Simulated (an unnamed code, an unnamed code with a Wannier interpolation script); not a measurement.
Planning a run of the unnamed code on Si3NiP4 (I-42m). The input:

```yaml
crystal:
  lattice:
    - [-2.5799, 2.5799, 5.175]
    - [2.5799, -2.5799, 5.175]
    - [2.5799, 2.5799, -5.175]
  atoms:
    - { symbol: Si, position: [0.5, 0.5, 0.0] }
    - { symbol: Si, position: [0.25, 0.75, 0.5] }
    - { symbol: Si, position: [0.75, 0.25, 0.5] }
    - { symbol: Ni, position: [0.0, 0.0, 0.0] }
    - { symbol: P, position: [0.6386, 0.1242, 0.0] }
    - { symbol: P, position: [0.8758, 0.8758, 0.5144] }
    - { symbol: P, position: [0.1242, 0.6386, 0.0] }
    - { symbol: P, position: [0.3614, 0.3614, 0.4856] }
kpoints:
  mp_grid: { grid: [4, 4, 4] }
  band_path:
    path:
      - [[0.0, 0.0, 0.0], [0.0, 0.0, 0.5], [0.25, 0.25, 0.25], [0.0, 0.5, 0.0], [0.0, 0.0, 0.0], [0.5, 0.5, -0.5], [0.31213339, 0.68786661, -0.31213339]]
      - [[-0.31213339, 0.31213339, 0.31213339], [0.0, 0.0, 0.0]]
      - [[0.0, 0.0, 0.5], [-0.12426678, 0.12426678, 0.5]]
      - [[0.5, 0.5, -0.12426678], [0.5, 0.5, -0.5]]
    npoints: 10
hamiltonian:
  xc: lda
  pseudopotentials: { kind: paw, paw: { folder: soft_1 }, xc_functional: pbe }
scf:
  occupations: { method: fermi_dirac, width: 0.02 }
  n_extra_bands: 73
output:
  eigenvalues: true
  fatbands: true
  write_density: true
  write_potential: true
  elf: true
  volumetric_format: npy
```

```sh
dft run input.yaml --threads 4 --pin off --max-ram 18432MiB --backend cpu --events-out ev --progress --plain --runs-dir out
```

**Question.** Estimate wall time and host memory on 4 threads of Arm Neoverse V1, shared host.

It took 54 s; on shared hardware allow 27 s to 1.8 min. Peak host memory was 1.0 GiB. The sizes that set the cost: 2705 plane waves a state, 13 irreducible k points and 10 SCF cycles.

[Paths, hosts, dates, memory and timing lines, banners, echoed tables and standing remarks are left out of the program output.]

[Logs are printed without paths, hosts, clocks, repeated set-up lines and the standing remarks that a program may print on its own settings, such as how far it seeks lower states.]

[Runs of the session that timed out or met a known fault of the program may be left out.]

[Hosts, paths, dates, database ids (printed as entryN), source tags and the programs' standing remarks are cut or masked in the printed files.]
